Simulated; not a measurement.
**CuI (Marshite): accuracy against cost in an optics calculation**

Which mesh, basis and number of bands does the spectrum of CuI (Marshite) need?

Method: DFT, PBE, plane-wave PAW, default files, scalar-relativistic, independent-particle optical response without local fields.

The database entry behind the starting cell differs from later determinations by our own check (about 0.15 % long (mineral sample)), so it need not match the best structure at ambient conditions.

## Step 1: Starting point

It takes space group F-43m (No. 216, cubic). Conventional cell: a = 6.063 Å, b = 6.063 Å, c = 6.063 Å, α = 90.00°, β = 90.00°, γ = 90.00°. I has 4 Cu at 2.63 Å nearest. Nearest to Cu lie 4 I at 2.63 Å. Farther neighbours and most contacts between anions are not listed.

## Step 2: Ground state and bands

The self-consistent density comes first; it also tells whether there is a gap, which decides the occupations and the need for a Drude term.

Input file input.yaml:

```yaml
crystal:
  lattice:
    - [0.0, 3.0315, 3.0315]
    - [3.0315, 0.0, 3.0315]
    - [3.0315, 3.0315, 0.0]
  atoms:
    - { symbol: I, position: [0.0, 0.0, 0.0] }
    - { symbol: Cu, position: [0.75, 0.75, 0.75] }
kpoints:
  mp_grid: { grid: [6, 6, 6] }
  band_path:
    path:
      - [[0.0, 0.0, 0.0], [0.5, 0.0, 0.5], [0.5, 0.25, 0.75], [0.375, 0.375, 0.75], [0.0, 0.0, 0.0], [0.5, 0.5, 0.5], [0.625, 0.25, 0.625], [0.5, 0.25, 0.75], [0.5, 0.5, 0.5], [0.375, 0.375, 0.75]]
      - [[0.625, 0.25, 0.625], [0.5, 0.0, 0.5]]
    npoints: 5
scf:
  occupations: { method: fermi_dirac, width: 0.05 }
  n_extra_bands: 6
hamiltonian:
  xc: pbe
  pseudopotentials: { kind: paw }
output:
  forces: true
  stress: true
  populations: true
  write_bands: true
```

Command:

```bash
> dft run input.yaml --threads 4 --pin off --max-ram 8192MiB --backend cpu --events-out ev --progress --plain --runs-dir out
```

The log of the run:

```text
[...]
Crystal: 2 atoms, lattice volume = 55.719 Å³
Basis set: ecut = 420 eV, 1067 PW (Γ), exchange–correlation on 60×60×60 points (8 copies of the dense FFT grid, shifted against one another)
Bands: 24, of which v1, the nominal top of the filled ones, is band 18 counted from 1 (17 counted from 0)
[...]
Space group: F-43m (ITA 216), of the structure as read, at distance tolerance 3.8e-5 Å
k-points: 16 of 216 (time reversal used)
[...]
preconditioner: auto → none  [insulator: Δε(μ)=1.133 eV  Ē_g=10.437 eV  σ=0.050 eV  W_gap=1.00  n_scr=14 (ndim 8)  ℏωp=21.1 eV  f_vac=0.179  D(μ)=0.00/eV (n_scr^D=0)  ε∞_Penn≈5.1]
[...]
SCF 1 converged in 6 iterations: F = -14138.363596 eV  dr2 = 6.45e-9
[...]
SCF converged after 6 iterations
Free energy (F): -14138.363596 eV
[...]
Fermi energy:    8.748150 eV
[...]
```

Run time: 2 s. Hardware: 4 threads of Arm Neoverse V1, shared host; peak memory 0.35 GiB; 6.7 s of CPU time.

There is a gap, 1.12 eV on the path, so no carriers' term is needed. The cell is left with a pressure of 0.3 GPa, as it stands unrelaxed at this level.

## Step 3: Spectrum

The spectrum is a sum over vertical transitions between filled and empty bands at the fixed density, so many empty bands are needed.

input.yaml, the sections that differ from step 2:

```yaml
kpoints:
  mp_grid: { grid: [6, 6, 6] }
scf:
  occupations: { method: fixed }
output:
  optics:
    e_range: [0, 15]
    de: 0.05
    sigma: 0.15
    nscf_kmesh: { grid: [10, 10, 10] }
    bands: { spectra_wanted_up_to: 15 }
# crystal, hamiltonian: as in step 2
```

The log of the run:

```text
[...]
Crystal: 2 atoms, lattice volume = 55.719 Å³
Basis set: ecut = 420 eV, 1067 PW (Γ)
Bands: 22, of which v1, the nominal top of the filled ones, is band 18 counted from 1 (17 counted from 0)
[...]
k-points: 16 of 216 (time reversal used)
[...]
SCF 1 converged in 10 iterations: F = -14138.363597 eV  dr2 = 3.02e-13
[...]
SCF converged after 10 iterations
Free energy (F): -14138.363597 eV
[...]
Fermi energy:    8.157442 eV
[...]
(head of the table of spectra)
# eps_inf(xx yy zz) = 6.798798 6.798798 6.798798
# eps_inf_bands = all
# eps_inf_summed_bands(xx yy zz) = 6.693293 6.693293 6.693293
# eps_inf_completed(xx yy zz) = 6.798798 6.798798 6.798798
# k_sum = mesh_cells
# eps2_relative_error = 0.0007
# eps_inf_relative_error = 0.0037
# f_sum_n_eff(xx yy zz) = 14.791853 14.791853 14.791853 of n_electrons = 36.000000
# f_sum_n_eff_momentum_only(xx yy zz) = 8.797613 8.797613 8.797613
# n_bands = 38
# n_bands_set_by = photon_energy
# valid_up_to_ev = 22.539709
# evaluated_top_ev = 137.400000
# all_electron_strengths = true
# band_completion = completed
# lanczos_steps = 9
# wanted_up_to_ev = 15.000000
# change_inside_cells = 0.0001 (estimated)
```

It took 16 s on 4 threads; peak memory 0.81 GiB; 61 s of CPU time.

The Im ε, any direction has structure finer than the step of the table below, so its rows give means over 0.5 eV, whole bins alone (the curve runs from 0 to 15 eV). Peaks (eV: height): 4.35: 10.5, 6.00: 10.1, 6.90: 12.5.

The Im ε, any direction by photon energy; means over each step:

photon energy (eV), Im ε, any direction and a bar:
```
      0.5        0.0 
      1.0        0.1 
      1.5        0.9 ##
      2.0        1.2 ###
      2.5        2.0 ######
      3.0        4.1 ############
      3.5        3.4 #########
      4.0        4.8 #############
      4.5        8.6 ########################
      5.0        5.1 ##############
      5.5        5.3 ###############
      6.0        9.2 ##########################
      6.5        8.3 #######################
      7.0       10.7 ##############################
      7.5        5.2 ###############
      8.0        3.3 #########
      8.5        3.8 ###########
      9.0        4.1 ############
      9.5        3.7 ##########
     10.0        2.3 #######
     10.5        1.6 ####
     11.0        1.3 ####
     11.5        1.2 ###
     12.0        1.2 ###
     12.5        1.1 ###
     13.0        1.0 ###
     13.5        0.9 ##
     14.0        0.9 ##
     14.5        0.9 ##
```

## Step 4: K-mesh of the sum at mesh points

A plain sum over mesh points converges slowly, because sharp features of the joint density of states are sampled at few places.

input.yaml, as its differences from that of step 3:

```diff
@@ -20,3 +20,4 @@
     sigma: 0.15
-    nscf_kmesh: { grid: [10, 10, 10] }
+    nscf_kmesh: { grid: [4, 4, 4] }
+    kdotp_interpolation: "off"
     bands: { spectra_wanted_up_to: 15 }
```

The other runs of the series differ from it in this setting alone.

```tsv
k-mesh of the sum at mesh points	electronic dielectric constant ε∞, mean over x, y and z (by symmetry where fewer were run)	against the last (%)	curve against the last (%)	time	memory (GiB)
4×4×4	10.07	+48.03	75.7	3 s	0.34
5×5×5	8.321	+22.37	52.6	3.6 s	0.34
7×7×7	7.203	+5.93	32.6	5.4 s	0.35
9×9×9	6.924	+1.83	19.7	7.3 s	0.4
12×12×12	6.824	+0.36	12.2	13 s	0.49
17×17×17	6.8	+0.00	0.0	26 s	0.74
```

The curve's departure is the area between Im ε of a run and of the last, over the area under the last, as far as both reach. Times are for 4 threads of Arm Neoverse V1, shared host.

The Im ε has structure finer than the step of the table below, so its rows give means over 0.5 eV, whole bins alone (the curve runs from 0 to 15 eV). Peaks (eV: height): 4×4×4 1.10: 16.2, 2.65: 19.5, 4.25: 24.9, 4.85: 5.64, 5.85: 24.8, 6.90: 21.6, 9.05: 7.15; 9×9×9 3.45: 5.40, 4.25: 11.4, 4.70: 9.46, 5.85: 9.58, 6.30: 10.7, 6.90: 11.4, 7.35: 10.3; 17×17×17 3.00: 4.75, 4.35: 10.7, 6.00: 10.4, 6.90: 12.5.

The runs together. The Im ε by photon energy; means over each step:

```tsv
photon energy (eV)	4×4×4	9×9×9	17×17×17
0.5	0.00256	2.2e-4	3.3e-5
1.0	7.74	0.680	0.146
1.5	1.01	0.504	0.852
2.0	0.00254	1.33	1.18
2.5	9.44	2.37	2.04
3.0	4.41	3.57	4.12
3.5	0.467	3.87	3.35
4.0	10.6	5.17	4.76
4.5	10.6	7.88	8.58
5.0	3.04	5.10	5.12
5.5	3.74	5.56	5.27
6.0	13.8	8.58	9.21
6.5	4.95	9.00	8.39
7.0	14.1	9.54	10.5
7.5	2.19	6.66	5.34
8.0	2.32	2.62	3.46
8.5	3.31	3.99	3.67
9.0	5.69	4.04	4.13
9.5	1.94	3.93	3.73
10.0	3.01	2.28	2.33
10.5	2.78	1.41	1.58
11.0	1.63	1.40	1.30
11.5	1.38	1.12	1.18
12.0	0.784	1.18	1.17
12.5	0.890	1.24	1.13
13.0	0.755	1.00	1.03
13.5	1.26	0.762	0.895
14.0	1.09	0.955	0.866
14.5	0.687	0.924	0.869
```

From 12×12×12 on, the result stays within 1 % of the last run, at 48 % of its time. The curve still moves by 12 % between the last two runs.

## Step 5: K-mesh with k·p interpolation

Interpolation inside the mesh's cells should converge on much coarser meshes.

input.yaml, as its differences from that of step 4:

```diff
@@ -21,3 +21,2 @@
     nscf_kmesh: { grid: [4, 4, 4] }
-    kdotp_interpolation: "off"
     bands: { spectra_wanted_up_to: 15 }
```

The other runs of the series differ from it in this setting alone.

```tsv
k-mesh with k·p interpolation	electronic dielectric constant ε∞, mean over x, y and z (by symmetry where fewer were run)	against the last (%)	main peak (eV)	curve against the last (%)	time	memory (GiB)
4×4×4	6.803	+0.07	6.89	0.2	4.8 s	0.59
6×6×6	6.8	+0.03	6.89	0.1	7.8 s	0.65
8×8×8	6.8	+0.02	6.89	0.0	14 s	0.7
10×10×10	6.799	+0.01	6.89	0.0	16 s	0.81
14×14×14	6.798	+0.00	6.89	0.0	28 s	1.1
```

Times are for 4 threads of Arm Neoverse V1, shared host.

The Im ε has structure finer than the step of the table below, so its rows give means over 0.5 eV, whole bins alone (the curve runs from 0 to 15 eV). Peaks (eV: height): 4×4×4 4.35: 10.5, 6.00: 10.1, 6.90: 12.6; 8×8×8 4.35: 10.5, 6.00: 10.1, 6.90: 12.5; 14×14×14 4.35: 10.5, 6.00: 10.1, 6.90: 12.5.

The runs together. Im ε against photon energy; means over each step:

```tsv
photon energy (eV)	4×4×4	8×8×8	14×14×14
0.5	0	0	0
1.0	0.149	0.145	0.145
1.5	0.875	0.876	0.876
2.0	1.18	1.19	1.19
2.5	2.01	2.00	2.00
3.0	4.11	4.12	4.12
3.5	3.38	3.37	3.37
4.0	4.76	4.76	4.76
4.5	8.58	8.58	8.57
5.0	5.12	5.10	5.10
5.5	5.31	5.30	5.29
6.0	9.25	9.25	9.25
6.5	8.32	8.31	8.31
7.0	10.7	10.7	10.7
7.5	5.24	5.23	5.23
8.0	3.32	3.32	3.32
8.5	3.82	3.82	3.82
9.0	4.11	4.10	4.10
9.5	3.71	3.71	3.71
10.0	2.34	2.34	2.34
10.5	1.57	1.56	1.56
11.0	1.30	1.30	1.30
11.5	1.18	1.17	1.17
12.0	1.20	1.20	1.20
12.5	1.12	1.12	1.12
13.0	1.03	1.03	1.03
13.5	0.891	0.889	0.888
14.0	0.877	0.876	0.876
14.5	0.869	0.869	0.869
```

Even the cheapest run, 4×4×4, lies within 1 % of the last. The whole curve is within 5 % from 4×4×4 on.

## Step 6: Number of bands

Each empty band adds transitions at higher energy and a little to the static response.

input.yaml, as its differences from that of step 5:

```diff
@@ -20,3 +20,3 @@
     sigma: 0.15
-    nscf_kmesh: { grid: [4, 4, 4] }
-    bands: { spectra_wanted_up_to: 15 }
+    nscf_kmesh: { grid: [10, 10, 10] }
+    bands: { spectra_wanted_up_to: 6 }
```

The other runs of the series differ from it in this setting alone.

```tsv
number of bands	ε∞ from the summed bands alone	against the last (%)	main peak (eV)	time	memory (GiB)
26 bands	6.568	-3.09	6.89	12 s	0.7
31 bands	6.648	-1.90	6.89	14 s	0.77
38 bands	6.693	-1.24	6.89	16 s	0.81
55 bands	6.748	-0.43	6.89	21 s	0.9
81 bands	6.777	+0.00	6.89	31 s	1
```

Times are for 4 threads of Arm Neoverse V1, shared host.

The runs together. Table of Im ε, 26 bands = 38 bands = 81 bands by photon energy; read off at these points:

```tsv
photon energy (eV)	Im ε, 26 bands = 38 bands = 81 bands
0.750	6.9e-5
1.000	0.0516
1.250	0.575
1.500	0.906
1.750	1.04
2.000	1.18
2.250	1.39
2.500	1.84
2.750	3.28
2.950	4.48
3.000	4.46
3.250	3.79
3.500	3.32
3.750	3.18
4.000	3.89
4.250	9.17
4.350	10.5
4.500	8.82
4.750	6.08
5.000	5.03
5.250	4.39
5.500	4.70
5.750	8.03
6.000	10.1
6.250	7.86
6.500	7.69
6.750	11.1
6.900	12.5
7.000	11.6
7.250	7.18
```

From 55 bands on, the result stays within 1 % of the last run, at 66 % of its time. With the program's estimate for the higher bands added, the runs give 6.799 to 6.800, so the estimate removes most of this error.

## Step 7: Basis size

The basis has to describe filled and empty states alike.

input.yaml, as its differences from that of step 6:

```diff
@@ -15,2 +15,4 @@
   pseudopotentials: { kind: paw }
+basis:
+  ecutwfc: 230.0
 output:
@@ -21,2 +23,2 @@
     nscf_kmesh: { grid: [10, 10, 10] }
-    bands: { spectra_wanted_up_to: 6 }
+    bands: { spectra_wanted_up_to: 15 }
```

The other runs of the series differ from it in this setting alone.

```tsv
basis size	electronic dielectric constant ε∞, mean over x, y and z (by symmetry where fewer were run)	against the last (%)	main peak (eV)	curve against the last (%)	time	memory (GiB)
230 eV	5.963	-12.27	7.09	28.7	11 s	0.78
290 eV	6.643	-2.26	6.92	5.7	12 s	0.79
360 eV	6.794	-0.05	6.89	0.1	14 s	0.81
420 eV	6.799	+0.03	6.89	0.1	16 s	0.81
520 eV	6.797	-0.00	6.89	0.0	20 s	0.83
670 eV	6.797	+0.00	6.89	0.0	24 s	0.92
```

Times are for 4 threads of Arm Neoverse V1, shared host.

From 360 eV on, the result stays within 1 % of the last run, at 59 % of its time. The whole curve is within 5 % from 360 eV on.

## Step 8: K-mesh of the static perturbation run

This series holds local fields and the functional's kernel, unlike the sums above. Perturbation theory needs no empty bands, but the field response converges with the mesh more slowly than the energy.

input.yaml, the sections that differ from step 7:

```yaml
kpoints:
  mp_grid: { grid: [4, 4, 4] }
dielectric:
  field_mesh: kpoints
# crystal, scf, hamiltonian: as in step 7
# basis: removed
# output: removed
```

The other runs of the series differ from it in this setting alone.

```tsv
k-mesh of the static perturbation run	electronic dielectric constant ε∞, mean over x, y and z (by symmetry where fewer were run)	against the last (%)	time	memory (GiB)
4×4×4	5.681	-10.17	3.3 s	0.39
5×5×5	5.969	-5.61	4.8 s	0.42
6×6×6	6.136	-2.97	7.2 s	0.49
9×9×9	6.324	+0.00	19 s	0.77
```

Times are for 4 threads of Arm Neoverse V1, shared host.

The last two runs still differ by 3.0 %, so the k-mesh of the static perturbation run isn't converged to 1 % within this series.

## Step 9: Outcome

| Item | Value |
| --- | --- |
| k-mesh of the sum at mesh points | 12×12×12 (6.824, 13 s) |
| k-mesh with k·p interpolation | 4×4×4 (6.803, 4.8 s) |
| number of bands | 55 bands (6.748, 21 s) |
| basis size | 360 eV (6.794, 14 s) |
| k-mesh of the static perturbation run | not converged (6.324, 19 s) |

In words: Settings that hold the static response within 1 %: k-mesh of the sum at mesh points: 12×12×12; basis size: 360 eV; number of bands (summed bands alone): 55 bands; k-mesh with k·p interpolation: 4×4×4. Not converged here: k-mesh of the static perturbation run. The static response is most sensitive to the k-mesh of the sum at mesh points, where the cheapest run is off by 48.0 %. For the whole curve within 5 %: k-mesh with k·p interpolation: 4×4×4; basis size: 360 eV. Converging each setting alone doesn't prove that they hold together. Convergence concerns the numerics only. In the base spectrum excitons and phonon-assisted transitions are missing, and so are local fields; PBE gaps are as a rule too small, which pulls the onset down and ε∞ up. In the base run ε includes the program's bounded estimate of what the bands above those summed add. Spin-orbit coupling is left out although heavy atoms are present.

[Logs are printed without paths, hosts, clocks, repeated set-up lines and the standing remarks that a program may print on its own settings, such as how far it seeks lower states.]

[Hosts, paths, dates, database ids (printed as entryN), source tags and the programs' standing remarks are cut or masked in the printed files.]
